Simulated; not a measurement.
**Angle-resolved view of the (100) face of bcc W (8-atom slab)**

Wanted: the bands by layer, the work function or ionisation potential, and valence spectra of the (100) face of bcc W (8-atom slab). Spin–orbit coupling is left out of the bands unless a step names it.

What experiments report for this system:
- Band energy, second peak, energy below Fermi level (Ref. 1): 0.78 eV (field emission energy spectroscopy; clean tungsten facet, earlier experiment; literature value; field emission peak position, energy given as positive below Fermi level). Quoted in “Surface States and Resonances in Field Emission from Low Index Facets of Clean Tungsten”, 2001, arxiv:cond-mat/0105500.

Program: an electronic-structure code. Level of theory: DFT, PBEsol, plane-wave PAW, default files, scalar-relativistic. Results are calculated unless marked as measured.

### Step 1. Starting point

The cell holds 8 atoms: 8 W. Its edges and angles: a = 3.165 Å, b = 3.165 Å, c = 27.076 Å, α = 90.0°, β = 90.0°, γ = 90.0°. It derives from W. How the cell was made: stoichiometric; both faces alike. Regions: L1, 1 atom (1 W); L2, 1 atom (1 W); L3, 1 atom (1 W); mid, 2 atoms (2 W); rest, 3 atoms (3 W). Vacuum lies along c.

As a file:

```cif
data_structure
_symmetry_space_group_name_H-M 'P 1'
_symmetry_Int_Tables_number 1
_cell_length_a 3.1647
_cell_length_b 3.1647
_cell_length_c 27.0764
_cell_angle_alpha 90.000
_cell_angle_beta 90.000
_cell_angle_gamma 90.000
_cell_volume 271.18
loop_
_atom_site_label
_atom_site_type_symbol
_atom_site_fract_x
_atom_site_fract_y
_atom_site_fract_z
_atom_site_occupancy
W1 W 0.00000 0.00000 0.70454 1
W2 W 0.50000 0.50000 0.64610 1
W3 W 0.00000 0.00000 0.58766 1
W4 W 0.50000 0.50000 0.52922 1
W5 W 0.00000 0.00000 0.47078 1
W6 W 0.50000 0.50000 0.41234 1
W7 W 0.00000 0.00000 0.35390 1
W8 W 0.50000 0.50000 0.29546 1
```

### Step 2. Relaxation

The cut or typed positions aren't at rest, and spectra shift with geometry, so the relaxation comes first. 2 atoms are held to stand for the bulk.

input.yaml

```yaml
crystal:
  lattice:
    - [3.16469, 0.0, 0.0]
    - [0.0, 3.16469, 0.0]
    - [0.0, 0.0, 27.076415]
  atoms:
    - { symbol: W, position: [1.0, 1.0, 0.70453991] }
    - { symbol: W, position: [0.5, 0.5, 0.646099936] }
    - { symbol: W, position: [1.0, 1.0, 0.587659962] }
    - { symbol: W, position: [0.5, 0.5, 0.529219987] }
    - { symbol: W, position: [1.0, 1.0, 0.470780013] }
    - { symbol: W, position: [0.5, 0.5, 0.412340038] }
    - { symbol: W, position: [1.0, 1.0, 0.353900064] }
    - { symbol: W, position: [0.5, 0.5, 0.29546009] }
kpoints:
  mp_grid: { grid: [10, 10, 1] }
scf:
  occupations: { method: fermi_dirac, width: 0.05 }
  n_extra_bands: 8
hamiltonian:
  xc: pbesol
  pseudopotentials: { kind: paw }
output:
  forces: true
  write_potential: true
  volumetric_format: []
relax:
  f_tol: 0.03
  max_steps: 45
  constraints: [{ sites: [3, 4] }]
```

On the command line:

```sh
$ dft run input.yaml --threads 4 --pin off --max-ram 8192MiB --backend cpu --events-out ev --progress --plain --runs-dir out
```

Numbers of over 12 decimals in the logs are rounded to 6 here.

The program printed:

```text
scf.n_extra_bands = 8 over 56 filled bands (N_el = 112.0): the run solves 64 bands
Engine: dft, x86_64-unknown-linux-gnu
Pseudopotentials: kind: paw
Pseudopotential: W, paw, valence charge 14, recommended cutoff 420 eV (normal), W.paw
Functional definition: PBEsol
  exchange = pbesol_x
  correlation = pbesol_c
Crystal: 8 atoms, lattice volume = 271.177 Å³
Basis set: ecut = 420 eV, 5355 PW (Γ), exchange–correlation on 48×48×384 points (8 copies of the dense FFT grid, shifted against one another)
Bands: 64, of which v1, the nominal top of the filled ones, is band 56 counted from 1 (55 counted from 0)
Symmetry: 16 space group operations
Space group: P4/nmm (ITA 129), of the structure as read, at distance tolerance 6.5e-5 Å
k-points: 21 of 100
Non-local potential: W, projectors of the file, l = 0: 3, l = 1: 2, l = 2: 2, l = 3: 1
PAW form: soft (Blöchl's): semilocal exchange-correlation on the pseudo side does not see the compensation charge
PAW frozen core: W, regenerated for the run's functional, and the local potential with it (the file was generated under x = pbe(κ = 0.804, μ = 0.219515), c = pbe(β = 0.066725))
PAW one-centre angular grid: W, 590 points (default); XC on 64 Gauss nodes
Initial density: superposition of atomic densities (neutral atoms: chi_scale 0, normalization atom), corrected by the library's trained network
Initial wavefunctions: pseudopotential atomic-orbital guess
Functional: x = pbesol(κ = 0.804, μ = 0.123457), c = pbesol(β = 0.046)
SCF iter   1: F=—  HF=-82046.700551 eV  |F-HF|=—  |Δ(HF+E_count)|=         —  Δρ=5.63e-3  dr2=1.80e-1  ethr=1.77e-3  ⟨swp⟩=8.9  Hψ=6393  notcnv=0
preconditioner: auto → LDOS  [metal: Δε(μ)=0.002 eV  Ē_g=4.231 eV  σ=0.050 eV  W_gap=0.01  n_scr=64 (ndim 8)  ℏωp=15.6 eV  f_vac=0.459  D(μ)=8.47/eV (n_scr^D=64)  β→1.0]
SCF iter   2: F=—  HF=-82046.680958 eV  |F-HF|=—  |Δ(HF+E_count)|=   1.96e-2  Δρ=3.12e-3  dr2=6.86e-2  ethr=1.61e-4  ⟨swp⟩=3.7  Hψ=2453  notcnv=0  defer=8
SCF iter   3: F=—  HF=-82046.676830 eV  |F-HF|=—  |Δ(HF+E_count)|=   4.13e-3  Δρ=1.15e-3  dr2=9.75e-3  ethr=6.12e-5  ⟨swp⟩=2.1  Hψ=1993  notcnv=0  defer=8
SCF iter   4: F=—  HF=-82046.677039 eV  |F-HF|=—  |Δ(HF+E_count)|=   2.08e-4  Δρ=3.99e-4  dr2=6.22e-4  ethr=8.70e-6  ⟨swp⟩=2.5  Hψ=1863  notcnv=0  defer=8
SCF iter   5: F=—  HF=-82046.677155 eV  |F-HF|=—  |Δ(HF+E_count)|=   1.17e-4  Δρ=1.53e-4  dr2=6.92e-5  ethr=5.55e-7  ⟨swp⟩=2.9  Hψ=2232  notcnv=0  defer=8
SCF iter   6: F=-82046.677197 eV  HF=-82046.677187 eV  |F-HF|=1.06e-5  |Δ(HF+E_count)|=   3.12e-5  Δρ=4.77e-5  dr2=4.22e-6  ethr=2.01e-8  ⟨swp⟩=15.6  Hψ=15402  notcnv=0
SCF 1 converged in 6 iterations: F = -82046.677197 eV  dr2 = 4.22e-6
  greatest PAW one-centre occupation: 1.000 electrons in one spin orbital (limit 2), on the W atom at site 6 (counted from 0), in its partial waves of l = 0
relax step   1: F+E_penalty+E_count = -82046.67719725 eV  Δ(F+E_penalty+E_count) = +0.000e0 eV  max|allowed force component| = 1.948e0 eV/Å  Δτ_max = 0.0000 Å  (6 SCF iters, dr2 threshold 2.25e-5 eV, accepted)
Initial density: handed on by an earlier stage of this run
Initial wavefunctions: those handed on with the density
iter 1 solved again at ethr=1.38e-3 eV; its pass at ethr=3.10e-3 eV (dr2=1.55e0 eV) is discarded
SCF iter   1: F=—  HF=-82047.051623 eV  |F-HF|=—  |Δ(HF+E_count)|=         —  Δρ=1.43e-2  dr2=1.62e0  ethr=1.38e-3  ⟨swp⟩=1.5  Hψ=5563  notcnv=0  defer=5
preconditioner: auto → LDOS  [metal: Δε(μ)=0.005 eV  Ē_g=4.443 eV  σ=0.050 eV  W_gap=0.02  n_scr=64 (ndim 8)  ℏωp=15.6 eV  f_vac=0.475  D(μ)=5.69/eV (n_scr^D=16)  β→1.0]
SCF iter   2: F=—  HF=-82047.022193 eV  |F-HF|=—  |Δ(HF+E_count)|=   2.94e-2  Δρ=9.95e-3  dr2=1.10e0  ethr=1.38e-3  ⟨swp⟩=4.1  Hψ=2753  notcnv=0  defer=16
SCF iter   3: F=—  HF=-82046.891346 eV  |F-HF|=—  |Δ(HF+E_count)|=   1.31e-1  Δρ=2.04e-3  dr2=3.69e-2  ethr=9.80e-4  ⟨swp⟩=3.1  Hψ=2246  notcnv=0  defer=20
SCF iter   4: F=—  HF=-82046.886444 eV  |F-HF|=—  |Δ(HF+E_count)|=   4.90e-3  Δρ=5.60e-4  dr2=2.09e-3  ethr=3.30e-5  ⟨swp⟩=2.9  Hψ=2288  notcnv=0  defer=20
SCF iter   5: F=—  HF=-82046.886320 eV  |F-HF|=—  |Δ(HF+E_count)|=   1.24e-4  Δρ=1.72e-4  dr2=9.47e-5  ethr=1.87e-6  ⟨swp⟩=2.9  Hψ=2244  notcnv=0  defer=20
SCF iter   6: F=-82046.886379 eV  HF=-82046.886371 eV  |F-HF|=8.50e-6  |Δ(HF+E_count)|=   5.09e-5  Δρ=5.13e-5  dr2=6.18e-6  ethr=8.46e-8  ⟨swp⟩=16.1  Hψ=15703  notcnv=0
SCF 2 converged in 6 iterations: F = -82046.886379 eV  dr2 = 6.18e-6
  greatest PAW one-centre occupation: 1.000 electrons in one spin orbital (limit 2), on the W atom at site 5 (counted from 0), in its partial waves of l = 0
relax step   2: F+E_penalty+E_count = -82046.88637924 eV  Δ(F+E_penalty+E_count) = -2.092e-1 eV  max|allowed force component| = 1.773e0 eV/Å  Δτ_max = 0.1990 Å  (6 SCF iters, dr2 threshold 1.00e-4 eV, accepted)
SCF iter   1: F=—  HF=-82047.337835 eV  |F-HF|=—  |Δ(HF+E_count)|=         —  Δρ=1.86e-2  dr2=9.42e0  ethr=3.10e-3  ⟨swp⟩=6.5  Hψ=3713  notcnv=0  defer=3
preconditioner: auto → LDOS  [metal: Δε(μ)=0.013 eV  Ē_g=4.521 eV  σ=0.050 eV  W_gap=0.06  n_scr=64 (ndim 8)  ℏωp=15.6 eV  f_vac=0.483  D(μ)=8.66/eV (n_scr^D=64)  β→1.0]
SCF iter   2: F=—  HF=-82047.075384 eV  |F-HF|=—  |Δ(HF+E_count)|=   2.62e-1  Δρ=4.52e-3  dr2=3.99e-1  ethr=3.10e-3  ⟨swp⟩=1.7  Hψ=1636  notcnv=0  defer=7
SCF iter   3: F=—  HF=-82047.071674 eV  |F-HF|=—  |Δ(HF+E_count)|=   3.71e-3  Δρ=3.28e-3  dr2=1.58e-1  ethr=3.56e-4  ⟨swp⟩=3.7  Hψ=2659  notcnv=0  defer=9
SCF iter   4: F=—  HF=-82047.051703 eV  |F-HF|=—  |Δ(HF+E_count)|=   2.00e-2  Δρ=6.38e-4  dr2=3.98e-3  ethr=1.41e-4  ⟨swp⟩=2.5  Hψ=2262  notcnv=0  defer=9
SCF iter   5: F=—  HF=-82047.052204 eV  |F-HF|=—  |Δ(HF+E_count)|=   5.01e-4  Δρ=2.64e-4  dr2=4.13e-4  ethr=3.56e-6  ⟨swp⟩=2.7  Hψ=2214  notcnv=0  defer=9
SCF iter   6: F=-82047.052148 eV  HF=-82047.052154 eV  |F-HF|=5.92e-6  |Δ(HF+E_count)|=   5.01e-5  Δρ=6.86e-5  dr2=3.15e-5  ethr=8.93e-8  ⟨swp⟩=14.1  Hψ=14978  notcnv=0
SCF 3 converged in 6 iterations: F = -82047.052148 eV  dr2 = 3.15e-5
relax step   3: F+E_penalty+E_count = -82047.05214828 eV  Δ(F+E_penalty+E_count) = -1.658e-1 eV  max|allowed force component| = 4.513e-1 eV/Å  Δτ_max = 0.1780 Å  (6 SCF iters, dr2 threshold 1.00e-4 eV, accepted)
[...]
relax step   4: F+E_penalty+E_count = -82047.10323381 eV  Δ(F+E_penalty+E_count) = -5.109e-2 eV  max|allowed force component| = 7.800e-2 eV/Å  Δτ_max = 0.0917 Å  (7 SCF iters, dr2 threshold 1.32e-5 eV, accepted)
SCF iter   1: F=—  HF=-82047.104112 eV  |F-HF|=—  |Δ(HF+E_count)|=         —  Δρ=9.02e-4  dr2=1.43e-2  ethr=1.98e-4  ⟨swp⟩=2.3  Hψ=1985  notcnv=0  defer=9
preconditioner: auto → LDOS  [metal: Δε(μ)=0.058 eV  Ē_g=4.392 eV  σ=0.050 eV  W_gap=0.27  n_scr=64 (ndim 8)  ℏωp=15.6 eV  f_vac=0.474  D(μ)=7.24/eV (n_scr^D=54)  β→1.0]
SCF iter   2: F=—  HF=-82047.103812 eV  |F-HF|=—  |Δ(HF+E_count)|=   3.01e-4  Δρ=4.91e-4  dr2=2.78e-3  ethr=1.28e-5  ⟨swp⟩=2.0  Hψ=1819  notcnv=0  defer=9
SCF iter   3: F=—  HF=-82047.103613 eV  |F-HF|=—  |Δ(HF+E_count)|=   1.99e-4  Δρ=2.54e-4  dr2=8.53e-4  ethr=2.48e-6  ⟨swp⟩=2.6  Hψ=1887  notcnv=0  defer=9
SCF iter   4: F=—  HF=-82047.103543 eV  |F-HF|=—  |Δ(HF+E_count)|=   6.98e-5  Δρ=4.54e-5  dr2=3.02e-5  ethr=7.61e-7  ⟨swp⟩=2.0  Hψ=1806  notcnv=0  defer=9
SCF iter   5: F=—  HF=-82047.103914 eV  |F-HF|=—  |Δ(HF+E_count)|=   3.71e-4  Δρ=2.59e-5  dr2=7.16e-6  ethr=2.70e-8  ⟨swp⟩=2.2  Hψ=1915  notcnv=0  defer=9
SCF iter   6: F=—  HF=-82047.103914 eV  |F-HF|=—  |Δ(HF+E_count)|=   1.95e-7  Δρ=5.62e-6  dr2=2.06e-7  ethr=6.39e-9  ⟨swp⟩=2.0  Hψ=1856  notcnv=0  defer=9
SCF iter   7: F=-82047.103914 eV  HF=-82047.103914 eV  |F-HF|=3.81e-8  |Δ(HF+E_count)|=   1.11e-7  Δρ=2.09e-6  dr2=2.21e-8  ethr=8.93e-11  ⟨swp⟩=13.1  Hψ=11509  notcnv=0
SCF 5 converged in 7 iterations: F = -82047.103914 eV  dr2 = 2.21e-8
relax step   5: F+E_penalty+E_count = -82047.10391434 eV  Δ(F+E_penalty+E_count) = -6.805e-4 eV  max|allowed force component| = 7.473e-3 eV/Å  Δτ_max = 0.0106 Å  (7 SCF iters, accepted)
NSCF: frozen V_eff on 21 k-points
the band table was solved once a step of the walk had ended and its energy, with any forces and stress, was formed, with the checks that follow a solve (6554 applications of the Hamiltonian). They found nothing against the state; the energy, forces and stress were not computed again (output.eigenvalues in the input reference)
WARN: The output density's exchange-correlation potential varies sharply where the density is thin. Do not read a vacuum level from v_tot or v_xc, or from such a field of the output density. On a cell that repeats whose density bears no net charge and no dipole along the vacuum's axis use v_es (v_loc + v_h of the components); under efield.dipole_correction with no amplitude use v_es + v_field, which holds any externa [...]
SCF converged after 7 iterations
Free energy (F): -82047.103914 eV
Harris-Foulkes:  -82047.103914 eV  (|F-HF|=3.81e-8)
Internal energy: -82047.044638 eV  (E = F + TS)
E sigma→0 (E₀):  -82047.074276 eV
Entropy (-TS):   -0.059277 eV (-7.410 meV/atom)
Fermi energy:    8.245700 eV
--- Per-component energies (eV) ---
  E_band       = -2226.448010
  E_kinetic    = 3598.398761
  E_local      = -156051.146059  (includes V_loc(G=0)·N_el)
  E_nonlocal   = 31.589360
  E_hartree    = 76557.739705
  E_xc         = -2116.657614
  E_vxc        = -1902.515522  (∫ρ·V_xc dr)
  E_paw        = -67489.830468  (= ΣΔE_a)
  E_vpaw       = -1018.276456  (= ΣTr[D̂ρ^β])
  E_aug_tail   = -0.000478  (compensation charges beyond the density's cutoff)
  E_ewald      = 63421.087817
  E_core_change = 1.774337  (= ΣΔE_core)
  E_smearing   = -0.059277  (= −TS)
  E_closure    = -0.000000  (closes the sum)
  Σ components = -82047.103914   (vs F -82047.103914, Δ=0.00e0)
--- Forces (eV/Å), atoms counted from 1 ---
  atom   1  W      0.00000000     0.00000000     0.00672414
  atom   2  W      0.00000000     0.00000000    -0.00747329
  atom   3  W      0.00000000     0.00000000     0.00035933
  atom   4  W      0.00000000     0.00000000     0.00655844
  atom   5  W      0.00000000     0.00000000    -0.00655844
  atom   6  W      0.00000000     0.00000000    -0.00035933
  atom   7  W      0.00000000     0.00000000     0.00747329
  atom   8  W      0.00000000     0.00000000    -0.00672414
  max |Σ_I F_I| component: 6.06e-28 eV/Å
--- Band table (eV; the first three rows and the last of 21) ---
  k-point 0: bands = [... 52 lower, 7.5133, 7.9543, 7.9543, 8.0361, 8.0490, 8.0926, 8.2925, 8.5582, ... 4 higher]
  k-point 1: bands = [... 52 lower, 7.7052, 7.7740, 7.7993, 8.0490, 8.3687, 8.3769, 8.5129, 8.7123, ... 4 higher]
  k-point 2: bands = [... 52 lower, 7.5403, 7.6094, 7.6424, 8.3991, 8.4634, 8.7869, 8.9778, 9.1211, ... 4 higher]
  k-point 20: bands = [... 52 lower, 8.1871, 8.1871, 10.1188, 10.1188, 10.2853, 10.2853, 10.4542, 10.4542, ... 4 higher]
--- Relaxed structure (5 steps of the walk, 5 accepted, 0 SCFs on fresh bases) ---
  F+E_penalty+E_count = -82047.10391434 eV   max|allowed force component| = 7.473e-3 eV/Å
  atoms:
    - { symbol: W, position: [1.0, 1.0, 0.697130] }
    - { symbol: W, position: [0.5, 0.5, 0.646029] }
    - { symbol: W, position: [1.0, 1.0, 0.586417] }
    - { symbol: W, position: [0.5, 0.5, 0.529219987] }
    - { symbol: W, position: [1.0, 1.0, 0.470780013] }
    - { symbol: W, position: [0.5, 0.5, 0.413583] }
    - { symbol: W, position: [1.0, 1.0, 0.353971] }
    - { symbol: W, position: [0.5, 0.5, 0.302870] }
```

It took 25 s on 4 threads of Intel Xeon at 2.80GHz (Skylake/Cascade Lake), shared host; peak memory 0.87 GiB.

Step by step:

| step | energy less that of the first step (eV) | largest force component (eV/Å) |
| --- | --- | --- |
| 1 | 0.0000 | 1.9482 |
| 2 | -0.2092 | 1.7729 |
| 3 | -0.3750 | 0.4513 |
| 4 | -0.4260 | 0.0780 |
| 5 | -0.4267 | 0.0075 |

The run keeps the 16 symmetry operations that it works with, so distortions that break them were not tested.

The atoms that moved most (Å):

| atom | dx | dy | dz | length |
| --- | --- | --- | --- | --- |
| W1 | 0.000 | 0.000 | -0.201 | 0.201 |
| W8 | 0.000 | 0.000 | 0.201 | 0.201 |
| W6 | 0.000 | 0.000 | 0.034 | 0.034 |
| W3 | 0.000 | 0.000 | -0.034 | 0.034 |

Numbers from this step:

```yaml
free_energy: -82047.1039 eV
energy_at_zero_smearing: -82047.0743 eV
smearing_term_ts: 0.05928 eV
fermi_energy: 8.246 eV
symmetry_operations: 16
work_function_upper_face: 4.200 eV
work_function_lower_face: 4.200 eV
```

The relaxation ends 53 meV an atom lower, with a largest force component of 0.0075 eV/Å on the free atoms.

### Step 3. Layer-resolved bands, DOS and potential

This is the main run. States are solved along the surface zone's path and weighed by where they lie along the normal, since photoemission sees the top layers.

input.yaml

```yaml
crystal:
  lattice:
    - [3.16469, 0.0, 0.0]
    - [0.0, 3.16469, 0.0]
    - [0.0, 0.0, 27.076415]
  atoms:
    - { symbol: W, position: [1.0, 1.0, 0.6971298845] }
    - { symbol: W, position: [0.5, 0.5, 0.6460293579] }
    - { symbol: W, position: [1.0, 1.0, 0.5864165443] }
    - { symbol: W, position: [0.5, 0.5, 0.529219987] }
    - { symbol: W, position: [1.0, 1.0, 0.470780013] }
    - { symbol: W, position: [0.5, 0.5, 0.4135834557] }
    - { symbol: W, position: [1.0, 1.0, 0.3539706421] }
    - { symbol: W, position: [0.5, 0.5, 0.3028701155] }
kpoints:
  mp_grid: { grid: [12, 12, 1] }
scf:
  occupations: { method: fermi_dirac, width: 0.05 }
  n_extra_bands: 9
hamiltonian:
  xc: pbesol
  pseudopotentials: { kind: paw }
output:
  forces: true
  write_potential: true
  volumetric_format: []
  dos:
    projected: true
    de: 0.05
    e_range: [-30, 12]
    method: { smearing: { sigma: 0.15, scheme: gaussian } }
  eigenstates:
    kpoints:
      - [0.5, 0.5, 0.0]
      - [0.475, 0.475, 0.0]
      - [0.45, 0.45, 0.0]
      - [0.425, 0.425, 0.0]
      - [0.4, 0.4, 0.0]
      - [0.375, 0.375, 0.0]
      # [... 40 more points ...]
      - [0.5, 0.42857143, 0.0]
      - [0.5, 0.46428571, 0.0]
    e_range: [-8.0, 4.0]
    unfold:
      supercell_matrix: [[1, 0, 0], [0, 1, 0], [0, 0, 1]]
      layers:
        axis: 3
        edges: [0.15514, 0.383777, 0.419093, 0.580907, 0.616222, 0.844859]
```

The program printed:

```text
[...]
Crystal: 8 atoms, lattice volume = 271.177 Å³
Basis set: ecut = 420 eV, 5355 PW (Γ), exchange–correlation on 48×48×384 points (8 copies of the dense FFT grid, shifted against one another)
Bands: 65, of which v1, the nominal top of the filled ones, is band 56 counted from 1 (55 counted from 0)
Symmetry: 16 space group operations
[...]
k-points: 28 of 144
[...]
SCF iter   1: F=—  HF=-82047.158098 eV  |F-HF|=—  |Δ(HF+E_count)|=         —  Δρ=6.14e-3  dr2=1.09e0  ethr=1.77e-3  ⟨swp⟩=9.6  Hψ=8723  notcnv=0  defer=2
[...]
SCF iter   9: F=-82047.108322 eV  HF=-82047.108322 eV  |F-HF|=3.20e-10  |Δ(HF+E_count)|=   7.56e-8  Δρ=1.61e-6  dr2=2.09e-8  ethr=8.93e-11  ⟨swp⟩=17.5  Hψ=16591  notcnv=0
SCF 1 converged in 9 iterations: F = -82047.108322 eV  dr2 = 2.09e-8
[...]
NSCF: frozen V_eff on 48 k-points
[...]
SCF converged after 9 iterations
Free energy (F): -82047.108322 eV
[...]
Internal energy: -82047.059464 eV  (E = F + TS)
E sigma→0 (E₀):  -82047.083893 eV
Entropy (-TS):   -0.048858 eV (-6.107 meV/atom)
Fermi energy:    8.256504 eV
[...]
--- Forces (eV/Å), atoms counted from 1 ---
  atom   1  W      0.00000000     0.00000000     0.06415565
  atom   2  W      0.00000000     0.00000000    -0.05595729
  atom   3  W      0.00000000     0.00000000    -0.01128399
  atom   4  W      0.00000000     0.00000000     0.03082438
  atom   5  W      0.00000000     0.00000000    -0.03082438
  atom   6  W      0.00000000     0.00000000     0.01128399
  atom   7  W      0.00000000     0.00000000     0.05595729
  atom   8  W      0.00000000     0.00000000    -0.06415565
  max |Σ_I F_I| component: 0.00e0 eV/Å
--- Band table (eV; the first three rows and the last of 28) ---
  k-point 0: bands = [... 52 lower, 7.5017, 7.9423, 7.9423, 8.0273, 8.0402, 8.0808, 8.2791, 8.5454, ... 5 higher]
  k-point 1: bands = [... 52 lower, 7.7561, 7.8013, 7.8189, 7.9186, 8.2861, 8.3657, 8.4481, 8.6010, ... 5 higher]
  k-point 2: bands = [... 52 lower, 7.6257, 7.6439, 7.6877, 8.3633, 8.5189, 8.5645, 8.7555, 9.0126, ... 5 higher]
  k-point 27: bands = [... 52 lower, 8.1771, 8.1771, 10.1054, 10.1054, 10.2696, 10.2696, 10.4389, 10.4389, ... 5 higher]
```

The job ended after 24 s (4 threads; peak memory 1 GiB; 80 s of CPU time).

Numbers from this step:

- free energy: -82047.1083 eV
- energy at zero smearing: -82047.0839 eV
- smearing term TS: 0.04886 eV
- Fermi energy: 8.257 eV
- zero of energy: Fermi level
- share of occupied states in no projected shell: 0.0211 of the occupied states in the window
- DOS at the Fermi level: 6.191 states/eV/cell
- work function, upper face: 4.203 eV
- work function, lower face: 4.203 eV

(Part 1 of 3 ends here.)

[Logs are printed without paths, hosts, clocks, repeated set-up lines and the standing remarks that a program may print on its own settings, such as how far it seeks lower states.]

[Hosts, paths, dates, database ids (printed as entryN), source tags and the programs' standing remarks are cut or masked in the printed files.]

[Maps of the electrostatic potential energy from the program leave out the sawtooth potential of an applied field or a dipole correction, so their vacuum need not be flat; work functions include it.]
